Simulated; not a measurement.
**Ir (Fm-3m): ballistic conductance**

Wanted: the ballistic conductance of Ir (Fm-3m) along low-index directions, as a figure of merit for narrow wires.

Calculated with an electronic-structure code; plane-wave DFT, LDA, PAW files; ballistic transport by layer matching (Landauer), zero bias.

### Step 1. The structure

It takes space group Fm-3m (No. 225, cubic). Conventional cell: a = 3.831 Å, b = 3.831 Å, c = 3.831 Å, α = 90.00°, β = 90.00°, γ = 90.00°. Nearest to Ir lie 12 Ir at 2.71 Å.

### Step 2. The bulk crystal

A single point of the primitive cell comes first: the pressure and the density of states show where the cell and the Fermi level stand, and the states by energy give velocity sums over the whole Fermi surface.

input.yaml reads:

```yaml
crystal:
  lattice:
    - [0.0, 1.9156, 1.9156]
    - [1.9156, 0.0, 1.9156]
    - [1.9156, 1.9156, 0.0]
  atoms:
    - { symbol: Ir, position: [0.0, 0.0, 0.0] }
hamiltonian:
  xc: lda
scf:
  occupations: { method: fermi_dirac, width: 0.1 }
kpoints:
  mp_grid: { grid: [18, 18, 18] }
output:
  states_by_energy: { minimum_broadening: 0.025 }
  dos: { projected: false, e_range: [-8, 6], de: 0.05 }
  forces: true
  stress: true
```

Command:

```console
> dft run input.yaml --threads 2 --pin off --max-ram 4096MiB --backend cpu --events-out ev --progress --plain --runs-dir out
```

Numbers of over 12 decimals in the logs are rounded to 6 here.

The log of the run:

```text
Engine: dft, x86_64-unknown-linux-gnu
Pseudopotentials: kind: paw
Pseudopotential: Ir, paw, valence charge 17, recommended cutoff 420 eV (normal), Ir.paw
Functional definition: SPW92
  exchange = slater_x
  correlation = pw_c
Crystal: 1 atoms, lattice volume = 14.059 Å³
Basis set: ecut = 420 eV, 283 PW (Γ)
Bands: 13, of which v1, the nominal top of the filled ones, is band 9 counted from 1 (8 counted from 0)
Symmetry: 48 space group operations
Space group: Fm-3m (ITA 225), of the structure as read, at distance tolerance 2.4e-5 Å
k-points: 195 of 5832
Non-local potential: Ir, projectors of the file, l = 0: 3, l = 1: 2, l = 2: 2, l = 3: 1
PAW form: soft (Blöchl's): semilocal exchange-correlation on the pseudo side does not see the compensation charge
PAW frozen core: Ir, regenerated for the run's functional, and the local potential with it (the file was generated under x = pbe(κ = 0.804, μ = 0.219515), c = pbe(β = 0.066725))
PAW one-centre angular grid: Ir, 590 points (default); XC on 64 Gauss nodes
Initial density: superposition of atomic densities (neutral atoms: chi_scale 0, normalization atom), corrected by the library's trained network
Initial wavefunctions: pseudopotential atomic-orbital guess
Functional: x = slater, c = lda
SCF iter   1: F=—  HF=-11663.406203 eV  |F-HF|=—  |Δ(HF+E_count)|=         —  Δρ=5.81e-3  dr2=7.84e-4  ethr=1.77e-3  ⟨swp⟩=5.0  Hψ=12950  notcnv=0
preconditioner: auto → none  [metal: Δε(μ)=0.015 eV  Ē_g=14.288 eV  σ=0.100 eV  W_gap=0.04  n_scr=0 (ndim 8)  ℏωp=29.7 eV  f_vac=0.000  D(μ)=0.90/eV (n_scr^D=14)]
SCF iter   2: F=—  HF=-11663.406176 eV  |F-HF|=—  |Δ(HF+E_count)|=   2.62e-5  Δρ=2.95e-3  dr2=1.89e-4  ethr=4.61e-6  ⟨swp⟩=1.8  Hψ=4597  notcnv=0
SCF iter   3: F=—  HF=-11663.406277 eV  |F-HF|=—  |Δ(HF+E_count)|=   1.00e-4  Δρ=4.87e-4  dr2=3.22e-5  ethr=1.11e-6  ⟨swp⟩=2.5  Hψ=3404  notcnv=0
SCF iter   4: F=—  HF=-11663.406265 eV  |F-HF|=—  |Δ(HF+E_count)|=   1.14e-5  Δρ=1.18e-4  dr2=1.10e-6  ethr=1.89e-7  ⟨swp⟩=2.2  Hψ=3462  notcnv=0
iter 5 did not close the SCF: its close was put off for the readings that it lacked (scf_convergence_deferred on its scf_iter line)
SCF iter   5: F=-11663.406265 eV  HF=-11663.406265 eV  |F-HF|=1.95e-8  |Δ(HF+E_count)|=   3.55e-7  Δρ=3.49e-5  dr2=6.13e-8  ethr=6.44e-9  ⟨swp⟩=2.2  Hψ=3219  notcnv=0
SCF iter   6: F=-11663.406265 eV  HF=-11663.406265 eV  |F-HF|=4.00e-11  |Δ(HF+E_count)|=   1.02e-8  Δρ=8.76e-7  dr2=6.40e-11  ethr=3.61e-10  ⟨swp⟩=2.2  Hψ=8125  notcnv=0
SCF 1 converged in 6 iterations: F = -11663.406265 eV  dr2 = 6.40e-11
  greatest PAW one-centre occupation: 1.000 electrons in one spin orbital (limit 2), on the Ir atom at site 0 (counted from 0), in its partial waves of l = 0
NSCF: frozen V_eff on 8 k-points
SCF converged after 6 iterations
Free energy (F): -11663.406265 eV
Harris-Foulkes:  -11663.406265 eV  (|F-HF|=4.00e-11)
Internal energy: -11663.376678 eV  (E = F + TS)
E sigma→0 (E₀):  -11663.391471 eV
Entropy (-TS):   -0.029587 eV (-29.587 meV/atom)
Fermi energy:    25.678224 eV
--- Per-component energies (eV) ---
  E_band       = -85.678657
  E_kinetic    = 623.961802
  E_local      = -1063.984367  (includes V_loc(G=0)·N_el)
  E_nonlocal   = 79.735453
  E_hartree    = 406.554804
  E_xc         = -266.726206
  E_vxc        = -300.281606  (∫ρ·V_xc dr)
  E_paw        = -8953.262431  (= ΣΔE_a)
  E_vpaw       = -238.219872  (= ΣTr[D̂ρ^β])
  E_aug_tail   = 0.000039  (compensation charges beyond the density's cutoff)
  E_ewald      = -2490.067375
  E_core_change = 0.411602  (= ΣΔE_core)
  E_smearing   = -0.029587  (= −TS)
  E_closure    = 0.000000  (closes the sum)
  Σ components = -11663.406265   (vs F -11663.406265, Δ=0.00e0)
--- Forces (eV/Å), atoms counted from 1 ---
  atom   1  Ir     0.00000000    -0.00000000    -0.00000000
  max |Σ_I F_I| component: 1.19e-31 eV/Å
--- Stress (GPa, compression-positive) ---
       -5.949875      -0.000000       0.000000
       -0.000000      -5.949875      -0.000000
        0.000000      -0.000000      -5.949875
  P = ⅓ Tr σ = -5.9499 GPa (-59.499 kbar)
--- Band table (eV; the first three rows and the last of 195) ---
  k-point 0: bands = [... 5 lower, 21.7230, 21.7230, 21.7230, 24.4738, 24.4738, 39.3066, 44.8002, 44.8002]
  k-point 1: bands = [... 5 lower, 21.6478, 21.7835, 21.7835, 24.4334, 24.4334, 39.5494, 44.1571, 45.0331]
  k-point 2: bands = [... 5 lower, 21.4555, 21.9421, 21.9421, 24.3448, 24.3448, 40.2168, 42.8372, 45.7127]
  k-point 194: bands = [... 5 lower, 20.2297, 21.2991, 23.9460, 27.1780, 33.8108, 34.0607, 35.3410, 39.0741]
```

The job ended after 71 s (2 threads of Intel Xeon 6975P-C (Granite Rapids), shared host; peak memory 1 GiB; 2.2 min of CPU time).

The column dr2 measures how far the density is from self-consistency, as an energy; F and HF (Harris–Foulkes) agree once it is small.

Numbers from this step:

* free energy: -11663.4063 eV
* energy at zero smearing: -11663.3915 eV
* Fermi energy: 25.68 eV
* pressure: -5.950 GPa

The density of states has structure finer than the step of the table below, so its rows give means over 0.5 eV, whole bins alone (the curve runs from -8 to 6 eV). Peaks (eV: height): -7.05: 1.29, -3.45: 2.27, -2.85: 1.28, -1.70: 1.48, 0.75: 1.59.

Cut short of the highest computed levels, where the bands run out. Density of states against energy, zero at the Fermi level; means over each step:

```
energy (eV)  density of states (states/eV a cell)
       -7.5                                 0.906
       -7.0                                  1.23
       -6.5                                  1.13
       -6.0                                 0.811
       -5.5                                  1.07
       -5.0                                  1.06
       -4.5                                  1.26
       -4.0                                  1.51
       -3.5                                  1.70
       -3.0                                  1.05
       -2.5                                 0.887
       -2.0                                  1.11
       -1.5                                  1.10
       -1.0                                 0.885
       -0.5                                 0.840
        0.0                                 0.910
        0.5                                  1.35
        1.0                                  1.15
        1.5                                 0.440
        2.0                                 0.267
        2.5                                 0.269
        3.0                                 0.273
        3.5                                 0.271
        4.0                                 0.270
        4.5                                 0.261
        5.0                                 0.248
        5.5                                 0.232
```

The pressure of -5.9 GPa shows that this functional would shrink the cell, by an amount that the stiffness sets; the lattice is kept as given.

### Step 3. Current along the normal of (100)

The cell is set up so that its first two vectors span the (100) plane. A perfect crystal passes every channel, so the count of right-moving states at the Fermi level is the result. The mesh across the current, 30×30, is finer than the density's, because channels open and close sharply across the zone. Energies from -0.27 to 0.27 eV in steps of 0.036 eV cover the slope of the Fermi function at 300 K, so the program can form a conductance.

System of this step: Ir. The structure is cubic, space group Fm-3m (No. 225). Conventional cell: a = 3.831 Å, b = 3.831 Å, c = 3.831 Å, α = 90.00°, β = 90.00°, γ = 90.00°. Nearest to Ir lie 12 Ir at 2.71 Å. built on the (1 0 0) plane.

input.yaml reads:

```yaml
crystal:
  lattice:
    - [2.7090675001, 0.0, 0.0]
    - [0.0, 2.7090675001, 0.0]
    - [0.0, 0.0, 3.8312]
  atoms:
    - { symbol: Ir, position: [0.0, 0.0, 0.0] }
    - { symbol: Ir, position: [0.5, 0.5, 0.5] }
hamiltonian:
  xc: lda
scf:
  occupations: { method: fermi_dirac, width: 0.1 }
kpoints:
  mp_grid: { grid: [15, 15, 10] }
output:
  transmission:
    leads: [[0, 0]]
    kmesh: [30, 30]
    e_range: [-0.27, 0.27]
    de: 0.036
```

The log of the run:

```text
[...]
Crystal: 2 atoms, lattice volume = 28.117 Å³
Basis set: ecut = 420 eV, 537 PW (Γ)
Bands: 21, of which v1, the nominal top of the filled ones, is band 17 counted from 1 (16 counted from 0)
Symmetry: 32 space group operations
[...]
k-points: 216 of 2250
[...]
SCF iter   1: F=—  HF=-23326.809834 eV  |F-HF|=—  |Δ(HF+E_count)|=         —  Δρ=5.96e-3  dr2=1.61e-3  ethr=1.77e-3  ⟨swp⟩=4.6  Hψ=17344  notcnv=0
[...]
SCF iter   6: F=-23326.811379 eV  HF=-23326.811379 eV  |F-HF|=7.28e-11  |Δ(HF+E_count)|=  4.44e-10  Δρ=2.26e-6  dr2=3.61e-10  ethr=3.28e-11  ⟨swp⟩=1.0  Hψ=12447  notcnv=0
SCF 1 converged in 6 iterations: F = -23326.811379 eV  dr2 = 3.61e-10
[...]
transmission: 98 of 952 steps passed
transmission: 196 of 952 steps passed
[...]
transmission: 952 of 952 steps passed
SCF converged after 6 iterations
Free energy (F): -23326.811379 eV
[...]
Internal energy: -23326.752969 eV  (E = F + TS)
E sigma→0 (E₀):  -23326.782174 eV
Entropy (-TS):   -0.058411 eV (-29.205 meV/atom)
Fermi energy:    25.658111 eV
[...]
--- Band table (eV; the first three rows and the last of 216) ---
  k-point 0: bands = [... 13 lower, 21.7223, 24.4709, 24.4715, 26.5755, 27.1709, 27.1709, 27.3603, 36.2009]
  k-point 1: bands = [... 13 lower, 21.8069, 24.3355, 24.5161, 26.5152, 26.7244, 26.9186, 26.9186, 37.0359]
  k-point 2: bands = [... 13 lower, 22.0592, 23.9578, 24.6471, 25.3311, 26.2712, 26.2712, 26.3436, 38.6443]
  k-point 215: bands = [... 13 lower, 20.7429, 23.8686, 23.8686, 27.0532, 27.0532, 33.1222, 33.1222, 34.9127]
--- Transmission ---
  basis      : 69 plane waves across, 7 finite elements along
  points     : 136, standing for a mesh of 30 x 30
  filling    : by the input's occupations and mesh, since the crystals that have channels conduct as metals do. If one of these is a semiconductor, that mesh has misplaced its level
  energies   : 16 from -0.270000 to 0.270000 eV about the Fermi level, 0.036000 eV apart; the leads are filled to 0.000000 eV, and channels, transmission and decay are at 0.018000 eV
  crystal 0  : Ir2, at the sites [0, 0], period 3.8312 Å: whole cells are its period
    offset         : up to 0.0000 Å between an atom of the period and one for which it stands
    filled         : 1.5 meV over the level at which it is neutral
    channels       : 1.933333e0 a spin
    conductance    : 2.0652e15 S/m² at 300 K; may be off by some 0.0 % by where its bands' edges are placed, 5.1 % from the k-mesh, 0.0 % from the distance to neutral
    slowest decay  : 0.0058 /Å at (0.4333, 0.3000)
```

It took 56 s on 2 threads; peak memory 0.43 GiB; 66 s of CPU time.

Numbers from this step:

```yaml
free_energy: -23326.8114 eV
energy_at_zero_smearing: -23326.7822 eV
fermi_energy: 25.66 eV
cell_area: 7.339 Å²
ballistic_conductance_of_the_lead: 2.07e15 S/m²
estimated_errors_of_the_lead_s_conductance: 0, 5.1, 0 % (band edges, k-mesh, distance from neutral)
lead_conductance_per_cell: 1.956 G₀
```

Per spin. Open channels, zone mean, lead against energy, zero at the Fermi level:

```
energy (eV)  open channels, zone mean, lead
     -0.270                            1.83
     -0.234                            1.85
     -0.198                            1.92
     -0.162                            1.96
     -0.126                            1.96
     -0.090                            1.94
     -0.054                            1.95
     -0.018                            1.96
      0.018                            1.93
      0.054                            1.96
      0.090                            2.05
      0.126                            2.04
      0.162                            2.03
      0.198                            2.03
      0.234                            2.04
      0.270                            2.04
```

Open channels over k1 and k2. At -0.0180 eV from the Fermi level (the log's summary may quote the solved energy on the other side of it).

Values, 12 rows by 16 columns, each cell a mean:
```
3.60 2.75 1.69 0.97 0.89 1.32 1.92 2.00 2.00 2.00 1.69 1.08 0.79 1.32 2.00 3.41
2.00 1.47 1.72 1.80 1.80 1.80 1.52 2.40 2.40 1.92 1.72 1.80 1.80 1.80 1.47 1.81
0.71 0.97 2.07 1.27 1.89 2.00 2.00 2.00 2.00 2.00 2.00 2.00 1.63 1.33 1.80 0.79
1.51 1.03 2.07 1.80 2.00 2.00 2.00 2.00 2.00 2.00 2.00 2.00 2.00 1.60 1.80 1.21
2.00 1.84 1.75 1.88 2.00 2.03 2.47 3.11 3.20 2.85 2.19 2.00 2.00 1.68 1.79 2.00
2.00 2.00 2.33 2.20 2.00 2.13 3.05 3.91 4.00 3.49 2.67 2.00 2.00 2.53 2.00 2.00
2.00 2.00 2.09 2.12 2.00 2.11 2.95 3.61 3.80 3.27 2.56 2.00 2.00 2.29 1.92 2.00
2.00 1.47 1.88 1.80 2.00 2.00 2.15 2.60 2.60 2.44 2.03 2.00 2.00 1.55 1.79 1.81
0.80 0.99 2.07 1.69 2.00 2.00 2.00 2.00 2.00 2.00 2.00 2.00 1.96 1.53 1.80 0.89
1.41 1.01 2.07 1.05 1.49 1.60 1.65 2.40 2.40 2.08 1.60 1.60 1.27 1.27 1.80 1.11
2.40 1.97 1.45 1.80 1.80 1.83 1.79 2.00 2.00 1.84 1.88 1.80 1.80 1.72 1.48 2.31
4.00 3.09 1.93 1.16 0.65 1.69 2.00 2.00 2.00 2.00 1.93 1.27 0.55 1.69 2.12 3.91
```
Columns: k1 (b1) from -0.5 to 0.467; rows upwards: k2 (b2) from -0.5 to 0.467.

K parallel (0, 0); listed up to 1.5 Å⁻¹. Table of Im kz of the slowest decaying states by energy, zero at the Fermi level:

```
energy (eV)  decay 1 (Å⁻¹)  decay 2 (Å⁻¹)
     -0.270          0.403          0.695
     -0.234          0.410          0.696
     -0.198          0.417          0.698
     -0.162          0.424          0.700
     -0.126          0.430          0.701
     -0.090          0.437          0.703
     -0.054          0.443          0.704
     -0.018          0.450          0.706
      0.018          0.456          0.707
      0.054          0.462          0.709
      0.090          0.468          0.710
      0.126          0.474          0.712
      0.162          0.479          0.713
      0.198          0.485          0.715
      0.234          0.491          0.716
      0.270          0.496          0.717
```

The program's largest error estimate for it is 5.1 %, from the k-mesh.

By hand: G/A = G0 N/A = 7.748×10⁻⁵ S × 1.956 / 7.339×10⁻²⁰ m² = 2.07×10¹⁵ S/m², with N the thermal mean of the channels per spin.

### Step 4. Current along the normal of (110)

The cell is set up so that its first two vectors span the (110) plane. A perfect crystal passes every channel, so the count of right-moving states at the Fermi level is the result.

This run holds the same structure in another cell (b 2.709 → 3.831 Å, c 3.831 → 2.709 Å).

input.yaml reads:

```yaml
crystal:
  lattice:
    - [2.7090675001, 0.0, 0.0]
    - [0.0, 3.8312, 0.0]
    - [0.0, 0.0, 2.7090675001]
  atoms:
    - { symbol: Ir, position: [0.0, 0.0, 0.0] }
    - { symbol: Ir, position: [0.5, 0.5, 0.5] }
hamiltonian:
  xc: lda
scf:
  occupations: { method: fermi_dirac, width: 0.1 }
kpoints:
  mp_grid: { grid: [15, 10, 15] }
output:
  transmission:
    leads: [[0, 0]]
    kmesh: [30, 22]
    e_range: [-0.27, 0.27]
    de: 0.036
```

The log of the run:

```text
[...]
Crystal: 2 atoms, lattice volume = 28.117 Å³
Basis set: ecut = 420 eV, 537 PW (Γ)
Bands: 21, of which v1, the nominal top of the filled ones, is band 17 counted from 1 (16 counted from 0)
Symmetry: 32 space group operations
[...]
k-points: 216 of 2250
[...]
SCF iter   1: F=—  HF=-23326.809867 eV  |F-HF|=—  |Δ(HF+E_count)|=         —  Δρ=5.96e-3  dr2=1.61e-3  ethr=1.77e-3  ⟨swp⟩=4.6  Hψ=17454  notcnv=0
[...]
SCF iter   6: F=-23326.811379 eV  HF=-23326.811379 eV  |F-HF|=6.55e-11  |Δ(HF+E_count)|=  8.00e-10  Δρ=2.20e-6  dr2=3.39e-10  ethr=2.99e-11  ⟨swp⟩=1.0  Hψ=12229  notcnv=0
SCF 1 converged in 6 iterations: F = -23326.811379 eV  dr2 = 3.39e-10
[...]
transmission: 80 of 768 steps passed
transmission: 156 of 768 steps passed
[...]
transmission: 768 of 768 steps passed
SCF converged after 6 iterations
Free energy (F): -23326.811379 eV
[...]
Internal energy: -23326.752969 eV  (E = F + TS)
E sigma→0 (E₀):  -23326.782174 eV
Entropy (-TS):   -0.058411 eV (-29.205 meV/atom)
Fermi energy:    25.658110 eV
[...]
--- Band table (eV; the first three rows and the last of 216) ---
  k-point 0: bands = [... 13 lower, 21.7223, 24.4709, 24.4715, 26.5755, 27.1709, 27.1709, 27.3603, 36.2009]
  k-point 1: bands = [... 13 lower, 21.7930, 24.3917, 24.4722, 25.8577, 26.3886, 27.1036, 28.7920, 35.4560]
  k-point 2: bands = [... 13 lower, 21.9829, 24.1749, 24.5038, 24.5909, 25.9025, 26.9054, 30.4136, 34.1709]
  k-point 215: bands = [... 13 lower, 20.7429, 23.8686, 23.8686, 27.0532, 27.0532, 33.1222, 33.1222, 34.9127]
--- Transmission ---
  basis      : 89 plane waves across, 4 finite elements along
  points     : 192, standing for a mesh of 30 x 22
[...]
crystal 0  : Ir2, at the sites [0, 0], period 2.7091 Å: whole cells are its period
[...]
filled         : 2.3 meV over the level at which it is neutral
    channels       : 2.784848e0 a spin
[...]
slowest decay  : 0.0610 /Å at (0.4000, 0.5000)
```

Wall time 90 s (2 threads); peak memory 0.42 GiB.

Numbers from this step:

```
cell area                                  : 10.38 Å²
ballistic conductance of the lead          : 2.05e15 S/m²
estimated errors of the lead's conductance : 0, 3.7, 0.1 % (band edges, k-mesh, distance from neutral)
lead conductance per cell                  : 2.747 G₀
```

Per spin. Table of open channels, zone mean, lead by energy, zero at the Fermi level:

```
energy (eV)  open channels, zone mean, lead
     -0.270                            2.62
     -0.234                            2.66
     -0.198                            2.65
     -0.162                            2.71
     -0.126                            2.71
     -0.090                            2.72
     -0.054                            2.69
     -0.018                            2.69
      0.018                            2.78
      0.054                            2.82
      0.090                            2.87
      0.126                            2.82
      0.162                            2.84
      0.198                            2.87
      0.234                            2.90
      0.270                            2.88
```

Open channels over k1 and k2. At -0.0180 eV from the Fermi level (the log's summary may quote the solved energy on the other side of it).

Ten even steps from '0' (0.00) to '9' (6.00):
```
000066655555556665555555666000
000065556665555555556665556000
000035666666655555666666653000
000113666666665556666666631100
011153333333336563333333335111
311153333333365556333333335111
665511333333655555633333311556
666651333333556665533333315666
996661333335556665553333316669
999665333335566666553333356699
999665633335566666553333656699
999665333335566666553333356699
996661333335556665553333316669
666651333333556665533333315666
665511333333655555633333311556
311153333333365556333333335111
011153333333336563333333335111
000113666666665556666666631100
000035666666655555666666653000
000065556665555555556665556000
000066655555556665555555666000
000066663333666666633336666000
```
Columns: k1 (b1) from -0.5 to 0.467; rows upwards: k2 (b2) from -0.5 to 0.455.

K parallel (0, 0); listed up to 1.5 Å⁻¹. The Im kz of the slowest decaying states by energy, zero at the Fermi level:

```
energy (eV)  decay 1 (Å⁻¹)  decay 2 (Å⁻¹)  decay 3 (Å⁻¹)  decay 4 (Å⁻¹)
     -0.270          0.458          0.482          0.694           1.05
     -0.234          0.465          0.482          0.695           1.05
     -0.198          0.472          0.482          0.696           1.05
     -0.162          0.479          0.482          0.698           1.05
     -0.126          0.482          0.485          0.699           1.06
     -0.090          0.482          0.491          0.700           1.06
     -0.054          0.482          0.497          0.701           1.06
     -0.018          0.482          0.503          0.702           1.06
      0.018          0.482          0.509          0.704           1.07
      0.054          0.482          0.514          0.705           1.07
      0.090          0.482          0.520          0.706           1.07
      0.126          0.482          0.525          0.707           1.07
      0.162          0.482          0.530          0.708           1.08
      0.198          0.482          0.535          0.709           1.08
      0.234          0.482          0.540          0.710           1.08
      0.270          0.482          0.545          0.711           1.08
```

The ballistic conductance of the lead is 2.1e15 S/m², 0.71 % under the 2.1e15 S/m² of the last finished run, within the error estimates, leads' steps apart, of 5.1 and 3.7 %.

(Part 1 of 3 ends here.)

[Logs are printed without paths, hosts, clocks, repeated set-up lines and the standing remarks that a program may print on its own settings, such as how far it seeks lower states.]

[Hosts, paths, dates, database ids (printed as entryN), source tags and the programs' standing remarks are cut or masked in the printed files.]
